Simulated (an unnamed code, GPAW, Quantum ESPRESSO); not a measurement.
# Monolayer T-SnBr2: surface electronic structure, part 4 of 8

Wanted: the bands by layer, the work function or ionisation potential, and valence spectra of monolayer T-SnBr2.

unnamed code, Quantum ESPRESSO 7.5 and GPAW 26.7.0; DFT, PBEsol, plane-wave PAW, default files, scalar-relativistic (the session's first sound run).

So far, gap on the k-mesh (eV): step 3 (relaxing the atoms, PBEsol) 1.97; step 4 (layer-resolved bands, DOS and potential, PBEsol) 1.97; step 5 (with spin–orbit coupling, PBEsol spin-orbit) 1.92; step 6 (Quantum ESPRESSO: self-consistent run) 1.98.

## Step 8: Projected DOS and spectra

Level of this step: DFT, PBEsol, plane waves, ultrasoft GBRV pseudopotentials, scalar-relativistic (Quantum ESPRESSO).

projwfc.x splits the states by atom and shell, which the spectra need, since each shell has its own cross section.

projwfc.in

```
&projwfc
  prefix = 'pes'
  outdir = './tmp'
  filpdos = 'pes'
  ngauss = 0
  degauss = 0.00882
  DeltaE = 0.05
  Emin = -32.14
  Emax = 9.86
/
```

Started as:

```bash
$ OMP_NUM_THREADS=1 mpirun -n 4 projwfc.x -in projwfc.in > projwfc.out
```

The log of the run:

```text
[banner, memory and clock lines left out]
Program PROJWFC v.7.5 starts

          URL

     ./tmp/pes.save/

     IMPORTANT: XC functional enforced from input :
     Exchange-correlation= PBESOL
                           (   1   4  10   8   0   0   0)
     Any further DFT definition will be discarded
     Please, verify this is what you really want

     negative rho (up, down):  8.815E-05 0.000E+00

     Gaussian broadening (read from input): ngauss,degauss=   0    0.008820

     Calling projwave ....
     one sub-group per band group will be used

     linear algebra parallelized on   4 procs

  Problem Sizes
  natomwfc =           17
  nx       =            9
  nbnd     =           22
  nkstot   =            7
  npwx     =         2256
  nkb      =           54

     Atomic states used for projection
     (read from pseudopotential files):

     state #   1: atom   1 (Br ), wfc  1 (l=0 m= 1)
     state #   2: atom   1 (Br ), wfc  2 (l=1 m= 1)
     state #   3: atom   1 (Br ), wfc  2 (l=1 m= 2)
     state #   4: atom   1 (Br ), wfc  2 (l=1 m= 3)
     state #   5: atom   2 (Sn ), wfc  1 (l=2 m= 1)
     state #   6: atom   2 (Sn ), wfc  1 (l=2 m= 2)
     state #   7: atom   2 (Sn ), wfc  1 (l=2 m= 3)
     state #   8: atom   2 (Sn ), wfc  1 (l=2 m= 4)
     state #   9: atom   2 (Sn ), wfc  1 (l=2 m= 5)
     state #  10: atom   2 (Sn ), wfc  2 (l=0 m= 1)
     state #  11: atom   2 (Sn ), wfc  3 (l=1 m= 1)
     state #  12: atom   2 (Sn ), wfc  3 (l=1 m= 2)
     state #  13: atom   2 (Sn ), wfc  3 (l=1 m= 3)
     state #  14: atom   3 (Br ), wfc  1 (l=0 m= 1)
     state #  15: atom   3 (Br ), wfc  2 (l=1 m= 1)
     state #  16: atom   3 (Br ), wfc  2 (l=1 m= 2)
     state #  17: atom   3 (Br ), wfc  2 (l=1 m= 3)

 k =   0.0000000000  0.0000000000  0.0000000000
==== e(   1) =   -23.58337 eV ====
     psi = 0.999*[#   5]
    |psi|^2 = 1.000
==== e(   2) =   -23.57849 eV ====
     psi = 0.358*[#   6]+0.358*[#   7]+0.141*[#   8]+0.141*[#   9]
    |psi|^2 = 1.000
==== e(   3) =   -23.57849 eV ====
     psi = 0.358*[#   6]+0.358*[#   7]+0.141*[#   8]+0.141*[#   9]
    |psi|^2 = 1.000
==== e(   4) =   -23.57086 eV ====
     psi = 0.359*[#   8]+0.359*[#   9]+0.141*[#   6]+0.141*[#   7]
    |psi|^2 = 1.000
==== e(   5) =   -23.57086 eV ====
     psi = 0.359*[#   8]+0.359*[#   9]+0.141*[#   6]+0.141*[#   7]
    |psi|^2 = 1.000
==== e(   6) =   -17.30296 eV ====
     psi = 0.452*[#   1]+0.452*[#  14]+0.088*[#  10]+0.003*[#   2]+0.003*[#  15]

    |psi|^2 = 1.000
==== e(   7) =   -16.92923 eV ====
     psi = 0.462*[#   1]+0.462*[#  14]+0.075*[#  11]
    |psi|^2 = 1.000
==== e(   8) =    -8.89469 eV ====
     psi = 0.630*[#  10]+0.141*[#   2]+0.141*[#  15]+0.043*[#   1]+0.043*[#  14]

    |psi|^2 = 0.998
==== e(   9) =    -4.77240 eV ====
     psi = 0.221*[#   3]+0.221*[#   4]+0.221*[#  16]+0.221*[#  17]+0.057*[#  12]
          +0.057*[#  13]
    |psi|^2 = 0.997
==== e(  10) =    -4.77240 eV ====
     psi = 0.221*[#   3]+0.221*[#   4]+0.221*[#  16]+0.221*[#  17]+0.057*[#  12]
          +0.057*[#  13]
    |psi|^2 = 0.997
==== e(  11) =    -4.65111 eV ====
     psi = 0.486*[#   2]+0.486*[#  15]+0.024*[#  11]+0.001*[#   1]+0.001*[#  14]

    |psi|^2 = 0.997
==== e(  12) =    -4.63725 eV ====
     psi = 0.247*[#   3]+0.247*[#   4]+0.247*[#  16]+0.247*[#  17]
    |psi|^2 = 0.990
==== e(  13) =    -4.63725 eV ====
     psi = 0.247*[#   3]+0.247*[#   4]+0.247*[#  16]+0.247*[#  17]
    |psi|^2 = 0.990
==== e(  14) =    -3.60879 eV ====
     psi = 0.347*[#   2]+0.347*[#  15]+0.277*[#  10]+0.004*[#   1]+0.004*[#  14]

    |psi|^2 = 0.980
==== e(  15) =    -1.00992 eV ====
     psi = 0.867*[#  11]+0.035*[#   1]+0.035*[#  14]+0.011*[#   2]+0.011*[#  15]

    |psi|^2 = 0.959
==== e(  16) =     0.57343 eV ====
     psi = 0.425*[#  12]+0.425*[#  13]+0.028*[#   3]+0.028*[#   4]+0.028*[#  16]
          +0.028*[#  17]
    |psi|^2 = 0.963
[...]
psi = 0.425*[#  12]+0.425*[#  13]+0.028*[#   3]+0.028*[#   4]+0.028*[#  16]
          +0.028*[#  17]
[...]
psi = 0.001*[#  10]
[...]
psi = 0.001*[#  10]
[...]
psi = 0.005*[#   2]+0.005*[#  15]+0.002*[#  10]
[...]
k =   0.0000000000  0.1924500897  0.0000000000
[...]
psi = 0.275*[#   6]+0.275*[#   7]+0.203*[#   5]+0.123*[#   8]+0.123*[#   9]

[...]
psi = 0.785*[#   5]+0.096*[#   6]+0.096*[#   7]+0.011*[#   8]+0.011*[#   9]

[...]
psi = 0.431*[#   6]+0.431*[#   7]+0.068*[#   8]+0.068*[#   9]
[...]
psi = 0.365*[#   8]+0.365*[#   9]+0.129*[#   6]+0.129*[#   7]+0.011*[#   5]

[...]
psi = 0.432*[#   8]+0.432*[#   9]+0.068*[#   6]+0.068*[#   7]
[...]
psi = 0.451*[#   1]+0.451*[#  14]+0.067*[#  10]+0.012*[#  12]+0.012*[#  13]
          +0.002*[#   2]+0.002*[#  15]
[...]
psi = 0.469*[#   1]+0.469*[#  14]+0.060*[#  11]
[...]
psi = 0.646*[#  10]+0.105*[#   2]+0.105*[#  15]+0.037*[#   1]+0.037*[#  14]
          +0.016*[#   3]+0.016*[#   4]+0.016*[#  16]+0.016*[#  17]
[...]
psi = 0.158*[#   3]+0.158*[#   4]+0.158*[#  16]+0.158*[#  17]+0.093*[#   2]
          +0.093*[#  15]+0.066*[#  12]+0.066*[#  13]+0.031*[#  11]+0.009*[#  10]
          +0.002*[#   1]+0.002*[#  14]
[...]
psi = 0.213*[#   3]+0.213*[#   4]+0.213*[#  16]+0.213*[#  17]+0.072*[#  12]
          +0.072*[#  13]
[...]
+0.079*[#  15]+0.066*[#  11]+0.006*[#  10]+0.006*[#  12]+0.006*[#  13]
          +0.003*[#   1]+0.003*[#  14]
[...]
+0.003*[#  16]+0.003*[#  17]
[...]
+0.003*[#  13]
[...]
+0.085*[#  16]+0.085*[#  17]+0.002*[#   1]+0.002*[#  14]
[...]
+0.016*[#   3]+0.016*[#   4]+0.016*[#  16]+0.016*[#  17]+0.016*[#   2]
          +0.016*[#  15]
[...]
+0.030*[#  16]+0.030*[#  17]+0.023*[#   2]+0.023*[#  15]+0.008*[#   1]
          +0.008*[#  14]
[...]
+0.037*[#  17]
[...]
psi = 0.004*[#  12]+0.004*[#  13]
[...]
psi = 0.003*[#  12]+0.003*[#  13]
[...]
psi = 0.004*[#  12]+0.004*[#  13]+0.002*[#   2]+0.002*[#  15]
[...]
psi = 0.005*[#  11]
[...]
k =   0.0000000000  0.3849001795  0.0000000000
[...]
+0.001*[#   1]+0.001*[#  14]
[...]
psi = 0.479*[#   6]+0.479*[#   7]+0.020*[#   8]+0.020*[#   9]
[...]
+0.105*[#  17]+0.095*[#  11]+0.021*[#  12]+0.021*[#  13]+0.004*[#   1]
          +0.004*[#  14]
[...]
+0.011*[#  16]+0.011*[#  17]
[...]
psi = 0.248*[#   3]+0.248*[#   4]+0.248*[#  16]+0.248*[#  17]
[...]
+0.065*[#   2]+0.065*[#  15]+0.004*[#  12]+0.004*[#  13]+0.001*[#  11]

[...]
+0.023*[#   1]+0.023*[#  14]+0.003*[#   3]+0.003*[#   4]+0.003*[#  16]
          +0.003*[#  17]
[...]
+0.051*[#  17]
[...]
+0.056*[#  16]+0.056*[#  17]+0.023*[#   2]+0.023*[#  15]+0.006*[#   1]
          +0.006*[#  14]
[...]
+0.001*[#  13]
[...]
psi = 0.002*[#  11]
[...]
psi = 0.005*[#  12]+0.005*[#  13]
[...]
psi = 0.002*[#  11]
[...]
k =   0.0000000000 -0.5773502692  0.0000000000
[...]
+0.002*[#   1]+0.002*[#  14]
[...]
psi = 0.487*[#   6]+0.487*[#   7]+0.012*[#   8]+0.012*[#   9]
[...]
psi = 0.487*[#   8]+0.487*[#   9]+0.013*[#   6]+0.013*[#   7]
[...]
+0.013*[#   2]+0.013*[#  15]+0.005*[#   1]+0.005*[#  14]
[...]
+0.096*[#  12]+0.096*[#  13]+0.093*[#   2]+0.093*[#  15]+0.007*[#   1]
[...]
+0.060*[#  16]+0.060*[#  17]+0.034*[#  12]+0.034*[#  13]+0.007*[#   1]
[...]
psi = 0.248*[#   3]+0.248*[#   4]+0.248*[#  16]+0.248*[#  17]
[...]
+0.030*[#   2]+0.030*[#  15]
[...]
+0.024*[#   1]+0.024*[#  14]+0.003*[#   3]+0.003*[#   4]+0.003*[#  16]
[...]
+0.060*[#  16]+0.060*[#  17]+0.026*[#   2]+0.026*[#  15]+0.002*[#   1]
[...]
+0.001*[#  16]+0.001*[#  17]
[...]
+0.001*[#  16]+0.001*[#  17]
[...]
psi = 0.004*[#  10]
[...]
psi = 0.004*[#  12]+0.004*[#  13]
[...]
k =   0.1666666667  0.2886751346  0.0000000000
[...]
psi = 0.380*[#   8]+0.380*[#   9]+0.120*[#   6]+0.120*[#   7]
[...]
+0.001*[#   2]+0.001*[#  15]
[...]
+0.042*[#  16]+0.042*[#  17]+0.024*[#   1]+0.024*[#  14]+0.001*[#  12]
[...]
+0.063*[#  12]+0.063*[#  13]+0.021*[#   2]+0.021*[#  15]
[...]
+0.092*[#   4]+0.092*[#  16]+0.092*[#  17]+0.010*[#  10]+0.005*[#   1]
[...]
+0.071*[#   2]+0.071*[#  15]+0.027*[#  12]+0.027*[#  13]+0.003*[#   1]
[...]
+0.076*[#  15]+0.001*[#  12]+0.001*[#  13]
[...]
+0.052*[#  17]+0.004*[#  11]+0.001*[#  12]+0.001*[#  13]
[...]
+0.096*[#   2]+0.096*[#  15]+0.001*[#  12]+0.001*[#  13]
[...]
+0.056*[#  16]+0.056*[#  17]
[...]
psi = 0.004*[#  12]+0.004*[#  13]+0.001*[#  11]
[...]
psi = 0.006*[#  12]+0.006*[#  13]+0.002*[#   2]+0.002*[#  15]
[...]
psi = 0.002*[#   2]+0.002*[#  15]
[...]
psi = 0.003*[#  12]+0.003*[#  13]
[...]
k =   0.1666666667  0.4811252244  0.0000000000
[...]
+0.002*[#   1]+0.002*[#  14]
[...]
+0.003*[#  10]+0.001*[#   6]+0.001*[#   7]
[...]
+0.013*[#   2]+0.013*[#  15]+0.006*[#   1]+0.006*[#  14]
[...]
+0.005*[#  14]
[...]
+0.004*[#   1]+0.004*[#  14]
[...]
+0.120*[#   2]+0.120*[#  15]+0.031*[#  12]+0.031*[#  13]+0.005*[#   1]
          +0.005*[#  14]
[...]
+0.154*[#  15]+0.002*[#  11]+0.001*[#  10]
[...]
+0.061*[#  17]
[...]
+0.029*[#   2]+0.029*[#  15]+0.001*[#  12]+0.001*[#  13]
[...]
+0.020*[#   3]+0.020*[#   4]+0.020*[#  16]+0.020*[#  17]+0.019*[#   1]
          +0.019*[#  14]
[...]
+0.044*[#  17]+0.028*[#   2]+0.028*[#  15]+0.011*[#  11]+0.007*[#   1]
          +0.007*[#  14]
[...]
+0.061*[#  16]+0.061*[#  17]+0.014*[#   2]+0.014*[#  15]+0.002*[#   1]
          +0.002*[#  14]
[...]
psi = 0.001*[#   2]+0.001*[#  15]
[...]
psi = 0.001*[#  11]
[...]
+0.001*[#  16]+0.001*[#  17]
[...]
psi = 0.003*[#  12]+0.003*[#  13]+0.001*[#  11]
[...]
psi = 0.002*[#  11]
[...]
k =   0.3333333333  0.5773502692  0.0000000000
[...]
+0.001*[#  14]
[...]
+0.001*[#  14]
[...]
psi = 1.000*[#   5]
[...]
psi = 0.437*[#   8]+0.437*[#   9]+0.063*[#   6]+0.063*[#   7]
[...]
psi = 0.437*[#   8]+0.437*[#   9]+0.063*[#   6]+0.063*[#   7]
[...]
psi = 0.476*[#   1]+0.476*[#  14]+0.022*[#  12]+0.022*[#  13]
[...]
psi = 0.476*[#   1]+0.476*[#  14]+0.022*[#  12]+0.022*[#  13]
[...]
+0.122*[#  17]+0.121*[#   2]+0.121*[#  15]+0.008*[#   1]+0.008*[#  14]

[...]
psi = 0.126*[#  12]+0.126*[#  13]+0.122*[#   3]+0.122*[#   4]+0.122*[#  16]
          +0.122*[#  17]+0.121*[#   2]+0.121*[#  15]+0.008*[#   1]+0.008*[#  14]

[...]
psi = 0.260*[#  11]+0.184*[#   3]+0.184*[#   4]+0.184*[#  16]+0.184*[#  17]

[...]
psi = 0.313*[#   2]+0.313*[#  15]+0.091*[#   3]+0.091*[#   4]+0.091*[#  16]
          +0.091*[#  17]+0.002*[#  12]+0.002*[#  13]
[...]
psi = 0.313*[#   2]+0.313*[#  15]+0.091*[#   3]+0.091*[#   4]+0.091*[#  16]
          +0.091*[#  17]+0.002*[#  12]+0.002*[#  13]
[...]
psi = 0.285*[#  10]+0.177*[#   3]+0.177*[#   4]+0.177*[#  16]+0.177*[#  17]

[...]
==== e(  15) =     1.03950 eV ====
     psi = 0.330*[#  12]+0.330*[#  13]+0.064*[#   2]+0.064*[#  15]+0.035*[#   3]
          +0.035*[#   4]+0.035*[#  16]+0.035*[#  17]+0.013*[#   1]+0.013*[#  14]

    |psi|^2 = 0.953
==== e(  16) =     1.03950 eV ====
     psi = 0.330*[#  12]+0.330*[#  13]+0.064*[#   2]+0.064*[#  15]+0.035*[#   3]
          +0.035*[#   4]+0.035*[#  16]+0.035*[#  17]+0.013*[#   1]+0.013*[#  14]

    |psi|^2 = 0.953
==== e(  17) =     1.52480 eV ====
     psi = 0.720*[#  11]+0.065*[#   3]+0.065*[#   4]+0.065*[#  16]+0.065*[#  17]

    |psi|^2 = 0.978
==== e(  18) =     4.48636 eV ====
     psi = 0.001*[#  10]
    |psi|^2 = 0.002
==== e(  19) =     4.76800 eV ====

    |psi|^2 = 0.001
==== e(  20) =     4.76804 eV ====

    |psi|^2 = 0.001
==== e(  21) =     5.50238 eV ====

    |psi|^2 = 0.001
==== e(  22) =     6.13327 eV ====
     psi = 0.010*[#  12]+0.010*[#  13]
    |psi|^2 = 0.023

Lowdin Charges:

     Atom #   1: total charge =   7.2589, s =  1.9375,
     Atom #   1: total charge =   7.2589, p =  5.3214, pz=  1.7976, px=  1.7619, py=  1.7619,
     Atom #   1: total charge =   7.2589, d =  0.0000, dz2=  0.0000, dxz=  0.0000, dyz=  0.0000, dx2-y2=  0.0000, dxy=  0.0000,
     Atom #   2: total charge =  13.4027, s =  1.9870,
     Atom #   2: total charge =  13.4027, p =  1.4164, pz=  0.4442, px=  0.4861, py=  0.4861,
     Atom #   2: total charge =  13.4027, d =  9.9993, dz2=  1.9999, dxz=  1.9999, dyz=  1.9999, dx2-y2=  1.9999, dxy=  1.9999,
     Atom #   3: total charge =   7.2589, s =  1.9375,
     Atom #   3: total charge =   7.2589, p =  5.3214, pz=  1.7976, px=  1.7619, py=  1.7619,
     Atom #   3: total charge =   7.2589, d =  0.0000, dz2=  0.0000, dxz=  0.0000, dyz=  0.0000, dx2-y2=  0.0000, dxy=  0.0000,
     Spilling Parameter:   0.0028
```

This step gave:

- gap from the DOS mesh: 1.975 eV
- share of occupied states in no projected shell: 0.0027 of the occupied states in the window

Simulated valence spectra by photon energy, shown to 13 eV, since a deeper line would dwarf them at some energies; the 100 % can be that line's tail at the edge; this run's widths, added to any smearing of the DOS itself: Gaussian 0.3 eV, Lorentzian 0.1 eV plus 0.08 an eV of depth. The intensity by binding energy, zero at the valence-band maximum; values in % of the maximum within 13 eV:

| binding energy (eV) | 21.2 eV | 60 eV | 150 eV | 1486.7 eV | 9251.7 eV |
| --- | --- | --- | --- | --- | --- |
| -1.0 | 0.947 | 6.40 | 1.29 | 1.53 | 1.82 |
| -0.5 | 2.07 | 7.92 | 2.69 | 2.90 | 3.91 |
| 0.0 | 26.4 | 36.9 | 34.4 | 33.6 | 54.3 |
| 0.5 | 17.3 | 26.4 | 22.3 | 22.0 | 34.5 |
| 1.0 | 9.98 | 16.2 | 10.6 | 10.9 | 12.0 |
| 1.5 | 79.6 | 80.8 | 79.6 | 79.6 | 79.5 |
| 2.0 | 61.4 | 64.7 | 62.0 | 62.6 | 64.5 |
| 2.5 | 49.9 | 54.9 | 51.5 | 52.7 | 57.8 |
| 3.0 | 37.0 | 43.9 | 38.7 | 40.0 | 45.2 |
| 3.5 | 25.1 | 33.4 | 26.8 | 27.9 | 32.6 |
| 4.0 | 6.92 | 16.2 | 7.98 | 8.54 | 10.5 |
| 4.5 | 2.52 | 12.8 | 3.66 | 4.07 | 5.89 |
| 5.0 | 1.80 | 13.3 | 3.56 | 3.88 | 7.14 |
| 5.5 | 2.49 | 16.9 | 6.66 | 6.70 | 15.9 |
| 6.0 | 6.42 | 29.5 | 19.3 | 18.3 | 49.4 |
| 6.5 | 6.12 | 29.3 | 18.2 | 17.3 | 46.8 |
| 7.0 | 1.88 | 18.5 | 5.73 | 5.94 | 14.1 |
| 7.5 | 0.825 | 16.7 | 2.80 | 3.27 | 6.42 |
| 8.0 | 0.501 | 17.1 | 2.03 | 2.62 | 4.43 |
| 8.5 | 0.353 | 18.2 | 1.80 | 2.45 | 3.80 |
| 9.0 | 0.269 | 19.6 | 1.78 | 2.49 | 3.73 |
| 9.5 | 0.215 | 21.4 | 1.91 | 2.66 | 3.99 |
| 10.0 | 0.177 | 23.5 | 2.16 | 2.95 | 4.56 |
| 10.5 | 0.149 | 26.0 | 2.57 | 3.39 | 5.51 |
| 11.0 | 0.128 | 29.1 | 3.23 | 4.03 | 7.05 |
| 11.5 | - | 33.1 | 4.32 | 5.04 | 9.62 |
| 12.0 | - | 38.3 | 6.27 | 6.75 | 14.2 |
| 12.5 | - | 45.9 | 10.2 | 10.0 | 23.6 |

Spectra as before, but with a recipe of its own (widths, and in some runs the light), which changes peak heights and what is resolved: Gaussian 0.3 eV, Lorentzian 0.1 eV plus 0.08 times the binding energy, unpolarised light, analyser at 60°, emission 30° from the normal, Fermi edge at 20 K; some photon energies differ too.

(Part 4 of 8 ends here.)

[Logs are printed without paths, hosts, clocks, repeated set-up lines and the standing remarks that a program may print on its own settings, such as how far it seeks lower states.]

[Hosts, paths, dates, database ids (printed as entryN), source tags and the programs' standing remarks are cut or masked in the printed files.]

[Maps of the electrostatic potential energy from the unnamed code leave out the sawtooth potential of an applied field or a dipole correction, so their vacuum need not be flat; work functions include it.]
